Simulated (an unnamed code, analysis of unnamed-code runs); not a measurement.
# C_N in AlN (P6_3mc): charge-transition levels and formation energies

Aim: at which Fermi levels does C_N in AlN (P6_3mc) change its charge? The model is a cell of 96 host atoms with 1 N taken out and 1 C put in.

Calculated with the unnamed code; place-levels on PBEsol runs: charge-transition levels and formation energies with image-charge correction and potential alignment at the atomic sites.

**1. The starting structure**

The cell holds 96 atoms: 48 Al, 47 N and 1 C. Cell: a = 10.787 Å, b = 10.787 Å, c = 9.967 Å, α = 90.0°, β = 90.0°, γ = 120.0°. It derives from AlN (space group P6_3mc). Nearest the centre at fractional (0.500, 0.667, 0.440): C82 at 0.00 Å, Al30 at 1.89 Å, Al77 at 1.89 Å, Al76 at 1.89 Å, Al73 at 1.90 Å, N33 at 3.07 Å, N80 at 3.07 Å, N45 at 3.07 Å.

Known beforehand: the electronic dielectric constant, (4.50, 4.50, 4.73), and the static one, (8.21, 8.21, 9.77), from a response run on this crystal (DFPT, PBEsol) at that run's own cell.

The cell's shortest repeat is 10.0 Å.

**2. The runs of each charge state**

A transition level is the Fermi level at which two charge states cost the same, so each charge needs its own total energy, at its own relaxed structure.

Random displacements of about 0.05 Å break the site symmetry at the start, so that the relaxation can reach a distorted minimum if there is one. Forces are taken at the zone centre alone. The cell holds 1 electron more than the neutral one, with a uniform background that keeps it neutral on the whole.

One state's input; the others differ in charge, spin, start and seed, and in occupations where the table says so.

File qm1.relax_smeared/input.yaml:

```yaml
crystal:
  lattice:
    - [4.67072395, 2.69664373, 0.0]
    - [-4.67072395, 2.69664373, 0.0]
    - [0.0, 0.0, 4.9835286]
  atoms:
    - { symbol: Al, position: [0.0, 0.33333333, 0.4969995] }
    - { symbol: Al, position: [0.33333333, 0.0, 0.4969995] }
    - { symbol: Al, position: [0.66666667, 0.66666667, 0.4969995] }
    - { symbol: Al, position: [0.0, 0.66666667, 0.9969995] }
    - { symbol: Al, position: [0.33333333, 0.33333333, 0.9969995] }
    - { symbol: Al, position: [0.66666667, 0.0, 0.9969995] }
    - { symbol: "N", position: [0.0, 0.66666667, 0.3790005] }
    - { symbol: "N", position: [0.33333333, 0.33333333, 0.3790005] }
    - { symbol: "N", position: [0.66666667, 0.0, 0.3790005] }
    - { symbol: "N", position: [0.0, 0.33333333, 0.8790005] }
    - { symbol: "N", position: [0.33333333, 0.0, 0.8790005] }
    - { symbol: "N", position: [0.66666667, 0.66666667, 0.8790005] }
  supercell: [2, 2, 2]
  defects: [{ substitution: { at: 81, symbol: C } }]
total_charge: -1
basis:
  ecutwfc: 420
  xc_grid: 2
hamiltonian:
  xc: pbesol
kpoints:
  mp_grid: { grid: [1, 1, 1] }
scf:
  occupations: { method: fermi_dirac, width: 0.01 }
  max_iter: 80
output:
  forces: true
  charged_corrections: { epsilon: [4.5, 4.5, 4.73], static_epsilon: [8.21, 8.21, 9.77] }
relax:
  f_tol: 0.01
  max_steps: 80
  random_displacement: { amplitude: 0.05, seed: 8 }
checkpoint:
  write: "../qm1.relax_smeared.run"
  compress: false
  write_wavefunctions: true
  write_every: 100000
```

Started as:

```
$ dft run input.yaml --threads 4 --pin off --max-ram 7536MiB --backend cpu --events-out ev --progress --plain --runs-dir out
```

The run of this state that the levels use, under PBEsol:

File qm1.point/input.yaml:

```yaml
crystal:
  checkpoint: "../qm1.relax_smeared.run"
  host: checkpoint
total_charge: -1
basis:
  ecutwfc: 420
  xc_grid: 2
hamiltonian:
  xc: pbesol
kpoints:
  mp_grid: { grid: [1, 1, 1] }
scf:
  occupations: { method: fermi_dirac, width: 0.01 }
  max_iter: 80
output:
  forces: true
  eigenvalues: true
  charged_corrections:
    epsilon: [4.5, 4.5, 4.73]
    static_epsilon: [8.21, 8.21, 9.77]
    defect_position: [0.5, 0.666667, 0.4395]
  eigenstates: { localisation: true }
  populations: true
  band_densities: [{ bands: [v1, v1] }, { bands: [c1, c1] }]
  write_density: true
  write_potential: true
  volumetric_format: npy
  elf: true
checkpoint:
  read: "../qm1.relax_smeared.run"
  write: "../qm1.point.run"
  compress: false
  write_wavefunctions: false
  write_every: 100000
```

Relaxations under PBEsol at the zone centre alone; times on 4 threads of Arm Neoverse V2, shared host:

```csv
charge,moment (μB),occupations,outcome,steps,largest displacement against the far atoms (Å),time
0,1,fermi-dirac,converged,14,0.08,2.8 min
−1,0,fermi-dirac,converged,5,0.08,28 s
```

Single points under PBEsol at the zone centre alone; times on 4 threads of Arm Neoverse V2, shared host:

```csv
charge,moment (μB),occupations,outcome,time
0,1,fermi-dirac,converged,20 s
−1,0,fermi-dirac,converged,11 s
```

Distances (Å) from C82 to the nearest atoms after relaxation with PBEsol:

```csv
charge,moment (μB),1.,2.,3.,4.,5.,6.
−1,0,Al 1.89,Al 1.89,Al 1.89,Al 1.92,Al 2.97,N 3.09
0,1,Al 1.93,Al 1.93,Al 1.93,Al 2.03,Al 2.96,N 3.02
```

**3. Placing the levels, PBEsol**

A charged cell interacts with its images and the background, and its potential has another zero than the host's. place-levels removes the first by a point-charge model, screened by the static dielectric constant since the ions have relaxed around the charge, and the second by comparing potentials at atoms far from the defect.

The host is a run of the defect-free crystal in the same cutoffs, grids and k-points, so that basis and sampling errors cancel in part in the differences. Its band edges come from a run of the primitive cell that searches the zone for them. The host is run in a cell of 48 atoms on a matching mesh. Chemical potentials are energies per atom of N (N2 molecule) and C (diamond), run with the same functional and cutoff. Carbon is taken as diamond, which semilocal functionals can put about 0.1 eV an atom over graphite.

File levels.point.yaml:

```yaml
host:
  run: host.point.run
  levels_from: { run: edges.point.run }
states: [q0_M1.point.run, qm1.point.run]
geometry_from:
  q0_M1.point.run: q0_M1.relax_smeared.run
  qm1.point.run: qm1.relax_smeared.run
  host.point.run: host.relax.run
chemical_potentials:
  "N":
    energy: -378.471758
    dataset: "<sha256 of the dataset>"
  C:
    energy: -246.667945
    dataset: <sha256 of the dataset>
epsilon: [4.5, 4.5, 4.73]
static_epsilon: [8.21, 8.21, 9.77]
vertical:
  - { from: qm1.point.run, to: qm1.point_neutral.run }
```

Started as:

```
$ dft place-levels levels.point.yaml -- --threads 4 --pin off --max-ram 7536MiB
```

Numbers of over 12 decimals in the logs are rounded to 6 here.

Output:

```text
[... repeated set-up lines and file paths are left out, and long positions are rounded to six places ...]
(0/-1) 0.921 eV above the valence edge, 3.173 eV under the conduction edge
formation energy of charge 0: +5.061 eV with the Fermi level at the valence edge
formation energy of charge -1: +5.982 eV with the Fermi level at the valence edge
vertical -1 to 0: no energy, since no alignment is typed
  the change from vertical[0].from (qm1.point.run) to vertical[0].to (qm1.point_neutral.run): by its potential at epsilon [4.5, 4.5, 4.73] it stands at 0.500 0.667 0.454, with an rms radius of about 3.3 Å (1.4 1.4 2.6 Å across the planes of the cell's [...]
  edges by pbesol of host.levels_from (edges.point.run), its mesh sampled to repeats of 29.90 Å (the valence edge -0.005 eV and the conduction edge -0.004 eV from those of the host's own run), gap 4.094 eV; the host is sampled to repeats of 9.97 Å
  the defect's cells are sampled to repeats of 9.97 Å, like sampling
  charge 0: +0.000 eV for its dipole among its images, +0.000 omitted
  charge -1: -43340.6880 eV with its correction of +0.232 eV, at epsilon [8.21, 8.21, 9.77], aligned at sites: +0.0042 eV, mean over 48 atomic sites at or beyond 4.98 Å from the defect at [0.5000, 0.6667, 0.4395], with +0.000000 for the charge's moments and [...]
  of states[0] (q0_M1.point.run): its only k-point is the zone centre, where a defect's energies can be off by tenths of an eV or more: see "From the zone centre to a mesh" in the quickstart; stability_check_not_made
  of states[1] (qm1.point.run): it parts from the run at its places by a charge that spreads by about 2.6 Å along one vector (1.7 Å or more is wide), by its potential at epsilon [4.5, 4.5, 4.73], taken for that of held ions (one typed too small widens it), [...]
  of vertical[0].from (qm1.point.run): its only k-point is the zone centre, where a defect's energies can be off by tenths of an eV or more: see "From the zone centre to a mesh" in the quickstart; [...]
  of vertical[0].to (qm1.point_neutral.run): its only k-point is the zone centre, where a defect's energies can be off by tenths of an eV or more: see "From the zone centre to a mesh" in the quickstart
```

The job ended after 0.24 s (4 threads of Arm Neoverse V2, shared host).

Levels between the charges placed, in eV above the valence top:

```csv
,gap (eV),(0/−1)
PBEsol,4.09,0.92
```

Corrections by state:

```csv
charge,moment (μB),image terms and alignment (eV),band filling (eV),ε used,"over the lowest of its charge, as the program ranks them, band filling apart (eV)"
0,1.0,0.000,-,-,0.000
−1,0.0,0.232,-,"principal values (8.21, 8.21, 9.77)",0.000
```

The charged structures listed were also run neutral, and place-levels reads from each pair, by the potential or the spins, how wide the charge is by which they differ; that can be the carrier of either run.

```csv
charge,rms radius (Å),spread where it is widest against the cell (Å),wide from (Å),reading
−1,3.3,2.60,1.73,wide
```

The neutral runs of these pairs need not share the spin of the lowest neutral state, and very wide values only mean spread over the cell.

From the program's caveats on the states, each cut to its opening words:

- charge 0 (1 μB), −1: its only k-point is the zone centre, where a defect's energies can be off by tenths of an eV or more
- charge 0 (1 μB): flagged: stability check not made
- charge −1: it parts from the run at its places by a charge that spreads by about 2.6 Å along one vector (1.7 Å or more is wide), by its potential at epsilon [4.5, 4.5, [...]

The host's formation energy from the elements is -1.466 eV per atom; it sets how far the chemical potentials can move.

Limit set by the element alone; other compounds of these elements are not counted. Chemical potentials from the elements' reference states: Al 0.00 eV, N -2.93 eV, C 0.00 eV. Formation energy by charge state (Al-rich; gap 4.09 eV):

```csv
charge,at valence top (eV),at conduction bottom (eV),correction included (eV)
0,2.13,2.13,0.00
−1,3.05,-1.04,0.23
```

```
Fermi level (eV)  lowest formation energy (eV)
            0.00                          2.13
            0.37                          2.13
            0.74                          2.13
            1.12                          1.93
            1.49                          1.56
            1.86                          1.19
            2.23                          0.81
            2.61                          0.44
            2.98                          0.07
            3.35                         -0.30
            3.72                         -0.67
            4.09                         -1.04
```

Limit set by the element alone; other compounds of these elements are not counted. Chemical potentials from the elements' reference states: N 0.00 eV, Al -2.93 eV, C 0.00 eV. Formation energies (N-rich), with the Fermi level at the valence top and at the conduction bottom (gap 4.09 eV):

```csv
charge,at valence top (eV),at conduction bottom (eV),correction included (eV)
0,5.06,5.06,0.00
−1,5.98,1.89,0.23
```

| Fermi level (eV) | lowest formation energy (eV) |
| --- | --- |
| 0.00 | 5.06 |
| 0.37 | 5.06 |
| 0.74 | 5.06 |
| 1.12 | 4.87 |
| 1.49 | 4.49 |
| 1.86 | 4.12 |
| 2.23 | 3.75 |
| 2.61 | 3.38 |
| 2.98 | 3.00 |
| 3.35 | 2.63 |
| 3.72 | 2.26 |
| 4.09 | 1.89 |

**4. Results**

| Quantity | Value |
| --- | --- |
| gap of the host | 4.09 eV (PBEsol) |
| level (0/minus 1) | 0.92 eV above the valence top |
| lowest of the charges placed, just above the valence top (0.02 eV) | 0 |
| lowest of the charges placed, just below the conduction bottom (0.02 eV) | −1 |
| lowest formation energy at mid-gap of the charges run, Al-rich | 1.00 eV |
| lowest formation energy at mid-gap of the charges run, N-rich | 3.93 eV |

Of the charges placed (−1 and 0), the lowest changes at 0.92 eV (0/−1) above the valence top, in a gap of 4.09 eV. Charges above 0 and below −1 were not placed, so these runs say nothing of levels that involve them. States placed: 0 at 1 μB; −1 at 0 μB. Other spin states or structures, where not listed, weren't placed. C is taken at its element; compounds, which aren't counted here, bound the chemical potentials and would shift these formation energies. Keep in mind: sampling at the zone centre alone can move energies of charged and open-shell states by tenths of an eV or more in cells of this size; PBEsol makes the gap too small and tends to spread out bound carriers; where a gas molecule sets a chemical potential or the host's formation energy, its binding is uncorrected.

[Logs are printed without paths, hosts, clocks, repeated set-up lines and the standing remarks that a program may print on its own settings, such as how far it seeks lower states.]

[Hosts, paths, dates, database ids (printed as entryN), source tags and the programs' standing remarks are cut or masked in the printed files.]

[Where a table of states has a column of steps, it counts the stored structures, which are thinned; the runs took as many ionic steps or more.]

[A defect's name tells the site on which it was built; relaxed atoms can leave that site.]

[For some hosts the program warned that the k-mesh of the response run may be too coarse for force constants and the static dielectric constant; such warnings are not shown here.]
